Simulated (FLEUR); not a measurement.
# Magnetic state of NaFeO2 from several starts

Aim: find out whether NaFeO2 carries moments, and which collinear order costs least.

Program: FLEUR MaX-R8.1. Level of theory: PBE with U = 4.5 eV on Fe d; all-electron FLAPW, Dirac cores, scalar-relativistic bands. Results are calculated unless marked as measured.

The database entry behind the starting cell differs from later determinations by our own check (an axis about 1.0 % short against later determinations), so it need not match the best structure at ambient conditions.

## Step 1: Set-up

It takes space group R-3m (No. 166, trigonal). The conventional cell has a = 3.019 Å, b = 3.019 Å, c = 15.934 Å, α = 90.00°, β = 90.00°, γ = 120.00°. Nearest to Na lie 6 O at 2.49 Å. Nearest to Fe lie 6 O at 1.95 Å. O has 3 Fe at 1.95 Å and 3 Na at 2.49 Å nearest. Farther neighbours and most contacts between anions are not listed.

## Step 2: Start 1: ferro +

The parallel start comes first: it shows whether parallel moments hold. The U counters the self-interaction that shrinks the moments of a localised shell.

inpgen writes inp.xml from crystal.txt; cutoffs, mixing, functional, smearing and local orbitals are then set in the file. The k list default-1 (kpts.xml, not shown) is a Γ-centred 10×10×10 mesh; where the ranks do not divide the number of points, some are split in two of half the weight.

inp.xml reads:

```
<?xml version="1.0" encoding="UTF-8" standalone="no"?>
<fleurInput fleurInputVersion="0.39">
   <comment>
      NaFeO2
   </comment>
   <calculationSetup>
      <cutoffs Kmax="4.4" Gmax="13.2" GmaxXC="13.2" numbands="0"/>
      <scfLoop itmax="120" minDistance="0.0001" maxIterBroyd="15" imix="Anderson" alpha="0.05" precondParam="0.0" spinf="2.0" sdNocoIR="T"/>
      <coreElectrons ctail="T" frcor="F" kcrel="0" coretail_lmax="0"/>
      <xcFunctional name="pbe" relativisticCorrections="F"/>
      <magnetism jspins="2"/>
      <soc l_soc="F" theta="0.0" phi="0.0" spav="F"/>
      <expertModes spex="0" secvar="F"/>
      <geometryOptimization l_f="F" forcealpha="1.0" forcemix="BFGS" epsdisp="0.00001" epsforce="0.00001"/>
      <ldaU l_linMix="F" mixParam="0.05" spinf="1.0"/>
   </calculationSetup>
   <cell>
      <bzIntegration valenceElectrons="37.0" mode="hist" fermiSmearingEnergy="0.00183747">
         <kPointListSelection listName="default-1"/>
         <xi:include xmlns:xi="http://www.w3.org/2001/XInclude" href="kpts.xml"> </xi:include>
      </bzIntegration>
      <xi:include xmlns:xi="http://www.w3.org/2001/XInclude" href="sym.xml"> </xi:include>
      <bulkLattice scale="1.0">
         <bravaisMatrix>
            <row-1>    2.8522937893976867     1.6467725870716932    10.0370090651941535</row-1>
            <row-2>   -2.8522937893976867     1.6467725870716932    10.0370090651941535</row-2>
            <row-3>    0.0000000000000000    -3.2935451742756672    10.0370090651752548</row-3>
         </bravaisMatrix>
      </bulkLattice>
   </cell>
   <atomSpecies>
      <species name="Sodium (Na)" element="Na" atomicNumber="11">
         <mtSphere radius="2.8" gridPoints="925" logIncrement="0.012"/>
         <atomicCutoffs lmax="10" lnonsphr="8"/>
         <electronConfig flipSpins="F">
            <coreConfig>(1s1/2)</coreConfig>
            <valenceConfig>(2s1/2) (2p1/2) (2p3/2) (3s1/2)</valenceConfig>
            <stateOccupation state="(3s1/2)" spinUp="0.500000" spinDown="0.500000"/>
         </electronConfig>
         <energyParameters s="3" p="3" d="3" f="4"/>
         <lo type="SCLO" l="0" n="2" eDeriv="0"/>
         <lo type="SCLO" l="1" n="2" eDeriv="0"/>
      </species>
      <species name="Iron (Fe) 4.000" element="Fe" atomicNumber="26">
         <mtSphere radius="2.3" gridPoints="761" logIncrement="0.016"/>
         <atomicCutoffs lmax="8" lnonsphr="6"/>
         <electronConfig flipSpins="F">
            <coreConfig>(1s1/2) (2s1/2) (2p1/2) (2p3/2)</coreConfig>
            <valenceConfig>(3s1/2) (3p1/2) (3p3/2) (4s1/2) (3d3/2) (3d5/2)</valenceConfig>
            <stateOccupation state="(3d3/2)" spinUp="2.0" spinDown="0.4"/>
            <stateOccupation state="(3d5/2)" spinUp="3.0" spinDown="0.6"/>
         </electronConfig>
         <energyParameters s="4" p="4" d="3" f="4"/>
         <ldaU l="2" U="4.5" J="0.0" l_amf="F"/>
         <lo type="SCLO" l="0" n="3" eDeriv="0"/>
         <lo type="SCLO" l="1" n="3" eDeriv="0"/>
      </species>
      <species name="Oxygen (O)" element="O" atomicNumber="8">
         <mtSphere radius="1.3" gridPoints="431" logIncrement="0.024"/>
         <atomicCutoffs lmax="6" lnonsphr="4"/>
         <electronConfig flipSpins="F">
            <coreConfig>(1s1/2)</coreConfig>
            <valenceConfig>(2s1/2) (2p1/2) (2p3/2)</valenceConfig>
            <stateOccupation state="(2p1/2)" spinUp="0.666667" spinDown="0.666667"/>
            <stateOccupation state="(2p3/2)" spinUp="1.333333" spinDown="1.333333"/>
         </electronConfig>
         <energyParameters s="2" p="2" d="3" f="4"/>
      </species>
   </atomSpecies>
   <atomGroups>
      <atomGroup species="Sodium (Na)">
         <relPos label="                   1">.0000000000 .0000000000 .0000000000</relPos>
         <force calculate="T" relaxXYZ="TTT"/>
      </atomGroup>
      <atomGroup species="Iron (Fe) 4.000">
         <relPos label="                   2">1.000/2.000 1.000/2.000 1.000/2.000</relPos>
         <force calculate="T" relaxXYZ="TTT"/>
      </atomGroup>
      <atomGroup species="Oxygen (O)">
         <relPos label="                   3">-.2220000000 -.2220000000 -.2220000000</relPos>
         <relPos label="                   4">.2220000000 .2220000000 .2220000000</relPos>
         <force calculate="T" relaxXYZ="TTT"/>
      </atomGroup>
   </atomGroups>
   <output dos="F" band="F" slice="F">
      <bandDOS minEnergy="-.5*Htr" maxEnergy="0.5*Htr" sigma="0.015" storeEVData="T"/>
      <plotting iplot="0" polar="F">
         <plot TwoD="T" vec1="  1.0  0.0  0.0" vec2="  0.0  1.0  0.0" vec3="  0.0  0.0  1.0" zero="  0.0  0.0  0.0" file="plot"/>
      </plotting>
      <moessbauerParams electricFieldGradient="F" isomerShift="F" coreHyperfine="F" valenceHyperfine="F"/>
   </output>
</fleurInput>
```

crystal.txt reads:

```
NaFeO2
&input film=F cartesian=F /
1.50936887217  0.87143452463  5.31135646300
-1.50936887217  0.87143452463  5.31135646300
0.00000000000  -1.74286904933  5.31135646299
1.8897261246
1.0 1.0 1.0

4
11 0.00000000000  0.00000000000  0.00000000000
26 0.50000000000  0.50000000000  0.50000000000 : 4.000
8 0.77800000000  0.77800000000  0.77800000000
8 0.22200000000  0.22200000000  0.22200000000

&kpt div1=10 div2=10 div3=10 gamma=T /
```

Started as:

```sh
$ OMP_NUM_THREADS=1 inpgen -f crystal.txt > inpgen.log  # inp.xml is then edited as shown
$ OMP_NUM_THREADS=1 mpirun -n 4 fleur_MPI > fleur.log
```

The log of the run:

```text
Welcome to FLEUR        (www.flapw.de)
      MaX-Release 8.1          (www.max-centre.eu)

 ========== k-point set info ==========
 Selected k-point list: default-1
 k-point list type: mesh
 10 x 10 x 10
 Number of k points: 116

 ------------Calculation Setup---------------------------
 Number of MPI-tasks      :            4
 Number of PE/node        :            4
 Number of OMP-threads    :            1
 k-points in parallel     :            4
 pe's per k-point         :            1
 No of k-point loops      :           29
 Eigenvalue solver        :       lapack
 Number of basis functions:          440
 Approximate size of matrices (H+S) per k-point:         0.003 GB
 --------------------------------------------------------
 no density matrix found ... skipping LDA+U
 Reset of history
 Iteration:     1   Distance:      29.17369408 me/bohr^3
 Iteration:     2   Distance:      25.55870599 me/bohr^3
 Iteration:     3   Distance:      21.65469393 me/bohr^3
 Iteration:     4   Distance:      11.95839221 me/bohr^3
 Iteration:     5   Distance:      12.09106924 me/bohr^3
 Iteration:     6   Distance:       4.01020044 me/bohr^3
 Iteration:     7   Distance:       2.24225765 me/bohr^3
 Iteration:     8   Distance:       1.81044778 me/bohr^3
 Iteration:     9   Distance:       1.70753941 me/bohr^3
 Iteration:    10   Distance:       0.43091091 me/bohr^3
 Iteration:    11   Distance:       0.23020827 me/bohr^3
 Iteration:    12   Distance:       0.09505221 me/bohr^3
 Iteration:    13   Distance:       0.04342771 me/bohr^3
 Iteration:    14   Distance:       0.01940319 me/bohr^3
 Iteration:    15   Distance:       0.00366841 me/bohr^3
 Iteration:    16   Distance:       0.00244719 me/bohr^3
 Iteration:    17   Distance:       0.00221866 me/bohr^3
 Iteration:    18   Distance:       0.00141752 me/bohr^3
 Iteration:    19   Distance:       0.00083390 me/bohr^3
 Iteration:    20   Distance:       0.00027922 me/bohr^3
 Iteration:    21   Distance:       0.00010496 me/bohr^3
 Iteration:    22   Distance:       0.00009697 me/bohr^3

 ********************************************************************
 Run finished successfully
 Stop message:
   all done
 ********************************************************************

--- out.xml (last complete iteration) ---
<iteration numberForCurrentRun="   22" overallNumber="   22">
         [... left out ...]
         <bandgap value="1.5591379635" units="eV"/>
         <sumValenceSingleParticleEnergies value="-15.1204986867" units="Htr"/>
         <FermiEnergy value="0.4803753791" units="Htr"/>
         <valenceDensity>
            <mtCharges spin="1">
               <mtCharge atomType="1" total="4.3216032" s="1.0921121" p="3.1130960" d="0.0753428" f="0.0272863"/>
               <mtCharge atomType="2" total="9.5159805" s="1.1917087" p="3.2658146" d="4.9658393" f="0.0653673"/>
               <mtCharge atomType="3" total="2.1987959" s="0.6507577" p="1.5447512" d="0.0028637" f="0.0003585"/>
            </mtCharges>
            <mtCharges spin="2">
               <mtCharge atomType="1" total="4.2886996" s="1.0815208" p="3.1027545" d="0.0693979" f="0.0235941"/>
               <mtCharge atomType="2" total="5.2583548" s="1.1635631" p="3.2352698" d="0.7743713" f="0.0619071"/>
               <mtCharge atomType="3" total="1.9513179" s="0.6289511" p="1.3209036" d="0.0013288" f="0.0001125"/>
            </mtCharges>
            <spinDependentCharge spin="1" total="21.0000000" interstitial="2.7648245" mtSpheres="18.2351755"/>
            <spinDependentCharge spin="2" total="16.0000000" interstitial="2.5503098" mtSpheres="13.4496902"/>
            <totalCharge value="37.0000000000"/>
         </valenceDensity>
         [... left out ...]
         <allElectronCharges>
            <spinDependentCharge spin="1" total="29.0000000" interstitial="2.7648280" mtSpheres="26.2351720"/>
            <spinDependentCharge spin="2" total="24.0000000" interstitial="2.5503133" mtSpheres="21.4496867"/>
            <totalCharge value="52.9999999987"/>
         </allElectronCharges>
         <magneticMomentsInMTSpheres units="muBohr">
            <globalMagMoment atomType="1" vec="0.00000   0.00000   0.03290"/>
            <localMagMoment atomType="1" vec="0.00000   0.00000   0.03290"/>
            <globalMagMoment atomType="2" vec="0.00000   0.00000   4.25763"/>
            <localMagMoment atomType="2" vec="0.00000   0.00000   4.25763"/>
            <globalMagMoment atomType="3" vec="0.00000   0.00000   0.24748"/>
            <localMagMoment atomType="3" vec="0.00000   0.00000   0.24748"/>
         </magneticMomentsInMTSpheres>
         <moessbauerParams unitsHFF="kG" unitsIS="e/bohr^3" unitsEFG="Htr/bohr^2">
         </moessbauerParams>
         <totalEnergy value="    -1585.6803708775" units="Htr">
            <sumOfEigenvalues value="     -883.8596060216">
               <coreElectrons value="-868.7391073349"/>
               <valenceElectrons value="-15.1204986867"/>
            </sumOfEigenvalues>
            <densityCoulombPotentialIntegral value="-2373.5204847069"/>
            <densityEffectivePotentialIntegral value="-2486.9042600001"/>
            <chargeDenXCDenIntegral value="-87.5953753557"/>
            <FockExchangeEnergyValence value="0.0000000000"/>
            <FockExchangeEnergyCore value="0.0000000000"/>
            <atomTypeDependentContributions atomType="1">
               <electronNucleiInteractionDifferentMTs value="195.2001299028"/>
               <MadelungTerm value="-3.7924759127"/>
            </atomTypeDependentContributions>
            <atomTypeDependentContributions atomType="2">
               <electronNucleiInteractionDifferentMTs value="1518.9543093922"/>
               <MadelungTerm value="-12.5075474871"/>
            </atomTypeDependentContributions>
            <atomTypeDependentContributions atomType="3">
               <electronNucleiInteractionDifferentMTs value="170.7167245371"/>
               <MadelungTerm value="-13.6209048596"/>
            </atomTypeDependentContributions>
            <dftUCorrection value="-0.4226849447"/>
            <tkbTimesEntropy value="0.0000000000"/>
            <freeEnergy value="-1585.6803708775"/>
            <extrapolationTo0K value="-1585.6803708775"/>
         </totalEnergy>
         <ldaUDensityMatrix>
            <densityMatrixFor spin="1" atomType="2" uIndex="1" l="2" U="4.50000000" J="0.00000000">
               (+0.99898,+0.00000) (+0.00000,+0.00000) (+0.00000,+0.00000) (+0.00000,-0.02683) (+0.00000,+0.00000)
               (+0.00000,+0.00000) (+0.99976,+0.00000) (+0.00000,+0.00000) (+0.00000,+0.00000) (+0.00000,+0.02683)
               (+0.00000,+0.00000) (+0.00000,+0.00000) (+0.96836,+0.00000) (+0.00000,+0.00000) (+0.00000,+0.00000)
               (+0.00000,+0.02683) (+0.00000,+0.00000) (+0.00000,+0.00000) (+0.99976,+0.00000) (+0.00000,+0.00000)
               (+0.00000,+0.00000) (+0.00000,-0.02683) (+0.00000,+0.00000) (+0.00000,+0.00000) (+0.99898,+0.00000)
            </densityMatrixFor>
            <densityMatrixFor spin="2" atomType="2" uIndex="1" l="2" U="4.50000000" J="0.00000000">
               (+0.16560,+0.00000) (+0.00000,+0.00000) (+0.00000,+0.00000) (+0.00000,-0.10855) (+0.00000,+0.00000)
               (+0.00000,+0.00000) (+0.18628,+0.00000) (+0.00000,+0.00000) (+0.00000,+0.00000) (+0.00000,+0.10855)
               (+0.00000,+0.00000) (+0.00000,+0.00000) (+0.07062,+0.00000) (+0.00000,+0.00000) (+0.00000,+0.00000)
               (+0.00000,+0.10855) (+0.00000,+0.00000) (+0.00000,+0.00000) (+0.18628,+0.00000) (+0.00000,+0.00000)
               (+0.00000,+0.00000) (+0.00000,-0.10855) (+0.00000,+0.00000) (+0.00000,+0.00000) (+0.16560,+0.00000)
            </densityMatrixFor>
         </ldaUDensityMatrix>
         <ldaUDensityMatrixConvergence>
            <distance spin="1" distance="0.000000"/>
            <distance spin="2" distance="0.000002"/>
         </ldaUDensityMatrixConvergence>
         <densityConvergence units="me/bohr^3">
            <chargeDensity spin="1" distance="0.0000734212"/>
            <chargeDensity spin="2" distance="0.0000527626"/>
            <overallChargeDensity distance="0.0000969727"/>
            <spinDensity distance="0.0000833393"/>
         </densityConvergence>
      </iteration>
```

Elapsed: 2 min, on 4 MPI ranks of Intel Xeon Platinum 8223CL at 3.00GHz (Skylake/Cascade Lake), shared host; peak memory 0.36 GiB.

Spin moment in the muffin-tin sphere by atom:

```csv
atom,spin moment in the muffin-tin sphere (μB)
Na1,0.03
Fe2,4.26
O3,0.25
O4,0.25
```

Numbers from this step:

```yaml
free_energy: -43148.5610 eV
program_s_band_gap_on_this_mesh_in_a_metal_only_a_level_spacing: 1.559 eV
magnetization: 5 μB
final_state: ferromagnetic
```

After 22 cycles the largest moment stands at 4.26 μB.

(Part 1 of 3 ends here.)

[Logs and program files are shortened in this print: banners, set-up blocks, solver, clock and traceback lines can be left out without a mark of their own.]

[Logs are printed without paths, hosts, clocks, repeated set-up lines and the standing remarks that a program may print on its own settings, such as how far it seeks lower states.]

[Hosts, paths, dates, database ids (printed as entryN), source tags and the programs' standing remarks are cut or masked in the printed files.]

[Where a cell is said to come from a database of computed structures, the database is the Materials Project.]
